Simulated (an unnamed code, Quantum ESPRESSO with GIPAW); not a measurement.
# AlPO4: NMR parameters from first principles, part 2 of 2

The task is to compute the NMR parameters of AlPO4 site by site.

Quantum ESPRESSO with GIPAW; PBEsol.

So far. Step 3 (Magnetic response): An axis of order three or more runs through P, Al and O(2), so two principal values coincide and the skew is ±1. In this run the largest span is that of O(1) (site symmetry m), with principal values 170.6, 171.6 and 270.7 ppm.

**4. Field gradients**

Level of this step: DFT, PBEsol, plane-wave PAW, default files, scalar-relativistic, field gradients (unnamed code).

27Al and 17O have a quadrupole moment, which couples to the field gradient and broadens the lines. The gradient is a property of the ground-state density and needs no response; it is taken from a second code that counts the whole PAW charge. C_Q = eQV_zz/h, with Q = 0.1466 barn for 27Al, -0.02558 barn for 17O.

This step: DFT, PBEsol, plane-wave PAW, default files (PAW set soft_2), scalar-relativistic, field gradients (unnamed code), on the same atoms.

input.yaml

```yaml
crystal:
  lattice:
    - [5.0976, 0.0, 0.0]
    - [-2.5488, 4.4146510983, 0.0]
    - [0.0, 0.0, 8.3441]
  atoms:
    - { symbol: P, position: [0.6666666667, 0.3333333333, 0.9368545821] }
    - { symbol: P, position: [0.3333333333, 0.6666666667, 0.4368545821] }
    - { symbol: Al, position: [0.6666666667, 0.3333333333, 0.5623040349] }
    - { symbol: Al, position: [0.3333333333, 0.6666666667, 0.0623040349] }
    - { symbol: O, position: [0.491473264, 0.9829465279, 0.4961357958] }
    - { symbol: O, position: [0.9829465279, 0.491473264, 0.9961357958] }
    - { symbol: O, position: [0.491473264, 0.508526736, 0.4961357958] }
    - { symbol: O, position: [0.508526736, 0.0170534721, 0.9961357958] }
    - { symbol: O, position: [0.0170534721, 0.508526736, 0.4961357958] }
    - { symbol: O, position: [0.508526736, 0.491473264, 0.9961357958] }
    - { symbol: O, position: [0.6666666667, 0.3333333333, 0.7592339956] }
    - { symbol: O, position: [0.3333333333, 0.6666666667, 0.2592339956] }
kpoints:
  mp_grid: { grid: [4, 4, 2] }
scf:
  occupations: { method: fixed }
hamiltonian:
  xc: pbesol
output:
  forces: false
  stress: false
  efg: { quadrupole_moments_barn: { Al: 0.1466, O: -0.02558 } }
  write_density: true
  write_potential: true
  elf: true
  volumetric_format: npy
```

Launch:

```console
dft run input.yaml --threads 4 --pin off --max-ram 8192MiB --backend cpu --events-out ev --progress --plain --runs-dir out
```

What it wrote:

```text
[... set-up, SCF cycles and energies left out ...]
--- PAW observables at the nuclei: V_zz in 10²¹ V/m², potentials from the cell's mean, atoms counted from 1 ---
  atom   1  P  V_zz =    +0.021276   η = 0.0000   by run symmetry: allowed
  atom   2  P  V_zz =    +0.021276   η = 0.0000   by run symmetry: allowed
  atom   3  Al V_zz =    -0.011382   η = 0.0000   by run symmetry: allowed   C_q = -0.0403 MHz
  atom   4  Al V_zz =    -0.011382   η = 0.0000   by run symmetry: allowed   C_q = -0.0403 MHz
  atom   5  O  V_zz =    +9.225403   η = 0.0044   by run symmetry: allowed   C_q = -5.7061 MHz
  atom   6  O  V_zz =    +9.225403   η = 0.0044   by run symmetry: allowed   C_q = -5.7061 MHz
  atom   7  O  V_zz =    +9.225403   η = 0.0044   by run symmetry: allowed   C_q = -5.7061 MHz
  atom   8  O  V_zz =    +9.225403   η = 0.0044   by run symmetry: allowed   C_q = -5.7061 MHz
  atom   9  O  V_zz =    +9.225403   η = 0.0044   by run symmetry: allowed   C_q = -5.7061 MHz
  atom  10  O  V_zz =    +9.225403   η = 0.0044   by run symmetry: allowed   C_q = -5.7061 MHz
  atom  11  O  V_zz =    +9.217926   η = 0.0000   by run symmetry: allowed   C_q = -5.7015 MHz
  atom  12  O  V_zz =    +9.217926   η = 0.0000   by run symmetry: allowed   C_q = -5.7015 MHz
--- Band table (eV; the first three rows and the last of 8) ---
  k-point 0: bands = ["-20.2500", "-20.0660", "-17.6659", "-17.2632", "-17.2632", "-17.2605", "-17.2470", "-17.2470", "-9.4566", "-8.4435", "-6.1016", "-5.6965", "-5.6947", "-5.6947", "-5.4343", "-5.4343", "-2.7870", "-2.3953", "-2.3953", "-2.0952", "-2.0952", "-1.7291", "-1.7291", "-1.7010", "-1.7010", "-1.6811", "-0.2801", "-0.2801", "0.6331", "0.6331", "0.6652", "0.6720", "6.4280", "8.7935", "9.0903", "9.3479", "10.0279", "10.0279", "10.2733", "11.0712", "11.0712", "11.1935", "12.5051", "13.1677"]
  k-point 1: bands = ["-20.1634", "-20.1634", "-17.4613", "-17.4613", "-17.2551", "-17.2551", "-17.2551", "-17.2551", "-8.9973", "-8.9973", "-5.8594", "-5.8594", "-5.5682", "-5.5682", "-5.5682", "-5.5682", "-2.2748", "-2.2748", "-2.2748", "-2.2748", "-2.2409", "-2.2409", "-1.7052", "-1.7052", "-1.7052", "-1.7052", "0.1884", "0.1884", "0.1884", "0.1884", "0.6689", "0.6689", "7.1835", "7.1835", "9.6927", "9.6927", "10.6036", "10.6036", "10.6036", "10.6036", "11.1097", "11.1097", "12.2411", "12.2411"]
  k-point 2: bands = ["-20.1704", "-20.0223", "-17.7368", "-17.4318", "-17.2811", "-17.2697", "-17.2660", "-17.2533", "-9.0317", "-8.0608", "-6.5511", "-5.8719", "-5.5773", "-5.5672", "-5.2985", "-5.2334", "-2.7946", "-2.4913", "-2.3519", "-2.1973", "-2.1538", "-1.9720", "-1.8946", "-1.6836", "-1.6284", "-1.5505", "-0.5022", "-0.3401", "0.2234", "0.2825", "0.3039", "0.6425", "7.1144", "9.1138", "9.6633", "9.8007", "10.1525", "10.6162", "10.7023", "10.8795", "11.1219", "11.6322", "12.0666", "12.3088"]
  k-point 7: bands = ["-20.0305", "-20.0305", "-17.7189", "-17.7189", "-17.2758", "-17.2758", "-17.2716", "-17.2716", "-8.1332", "-8.1332", "-6.4950", "-6.4950", "-5.3151", "-5.3151", "-5.2578", "-5.2578", "-2.6278", "-2.6278", "-2.5155", "-2.5155", "-2.0276", "-2.0276", "-1.8864", "-1.8864", "-1.6137", "-1.6137", "-0.3625", "-0.3625", "-0.0399", "-0.0399", "0.1233", "0.1233", "8.7156", "8.7156", "9.9767", "9.9767", "10.3024", "10.3024", "11.1403", "11.1403", "12.0786", "12.0786", "12.1897", "12.1897"]

[the lines on potentials at the nuclei are left out]
```

It took 2.2 s on 4 threads of Arm Neoverse V1, shared host; peak memory 0.47 GiB.

The same from gipaw.x, job efg, which warns that it leaves out the neighbours' augmentation charge. V_zz in 10²¹ V/m²:

```tsv
site	unnamed code	gipaw.x	η_Q, first	η_Q, second
P	0.021	0.027	0.00	0.00
Al	-0.011	-0.010	0.00	0.00
O(1)	9.225	8.488	0.00	0.01
O(2)	9.218	8.484	0.00	0.00
```

Gradients over 0.05 agree within 8 %.

Among nuclei of half-integer spin the second-order effect is largest for 17O on O(1) (spin 5/2, C_Q -5.71 MHz): at 9.4 T it moves the centre of gravity of the MAS line by -66 ppm from δ_iso, and by a quarter of that at twice the field, by δ_Q = −(3/40)(C_Q/ν0)²(1 + η²/3)[I(I+1) − 3/4]/[I²(2I−1)²] × 10⁶ ppm with ν0 = 54.3 MHz.

**5. NMR parameters by site**

Covalently bonded atoms count as neighbours within 1.18 times the sum of their radii. Otherwise a cation's neighbours lie within 1.2 times its shortest bond (1.3 for large cations, each anion's radius taken off where they differ), and an anion's are the cations that count it.

```tsv
site	atom no.	atoms in cell	surroundings	bonds (Å)	σ_iso (ppm)	C_Q (MHz)	η_Q
P	1	2	PO4, Q4(4Al)	1.481	341.0	-	-
Al	3	2	AlO4	1.643	506.3	-0.04	0.00
O(1)	5	6	bridging Al-O-P, 180°	1.48 to 1.64	204.3	-5.71	0.00
O(2)	11	2	bridging Al-O-P, 180°	1.48 to 1.64	203.9	-5.70	0.00
```

The 2 O sites spread over 0.4 ppm in shielding, from O(2) (least shielded) to O(1).

**6. Result**

Each row names what was changed: another functional shows how far the paramagnetic term hangs on the exchange-correlation form.

Changes of σ_iso (ppm) against the run above (PBEsol, cutoffs 55 and 330 Ry, mesh 3×3×2).

```tsv
run	f-sum miss	P	Al	O(1)	O(2)
Wu-Cohen	0.046	-1.8	+0.2	+0.8	+0.7
```

**7. Summary of results**

| Property | Result |
| --- | --- |
| 31P shielding without shape term | 341.0 ppm |
| 27Al shielding without shape term | 506.3 ppm |
| 27Al size of C_Q | 0.04 MHz |
| 17O shielding without shape term | 203.9, 204.3 ppm |
| 17O size of C_Q | 5.70, 5.71 MHz |

What this shows: 31P has one site (PO4, Q4(4Al)), with isotropic shielding 341.0 ppm (shape term left out). A shift needs a reference, δ = σ_ref − σ, fixed on measured compounds; with this compound left out, the line does not reach these shieldings, so none is given. A finer mesh and a higher cutoff were not carried through on these files. The largest change with the functional is 1.8 ppm in absolute shielding; part of that drops out once each functional has its own reference line. In PBE checks against another PAW code, field gradients made this way came out 2 to 6 % larger on O (three silicas and corundum) and 10 % smaller on Al (corundum alone). This build of gipaw.x prints that it is not audited and that its numbers are no references by themselves. It also reports spline_ps as false although the input sets it; why was not traced.

[Banner, clock, file and message-heading lines were taken out of the pw.x and gipaw.x logs.]

[Logs are printed without paths, hosts, clocks, repeated set-up lines and the standing remarks that a program may print on its own settings, such as how far it seeks lower states.]

[Hosts, paths, dates, database ids (printed as entryN), source tags and the programs' standing remarks are cut or masked in the printed files.]

[Where no reference line passes its bar on scatter, no shift is given, so a measured shift of this compound may stand uncompared.]

[This study's Quantum ESPRESSO runs used a patched development version (8.0dev).]
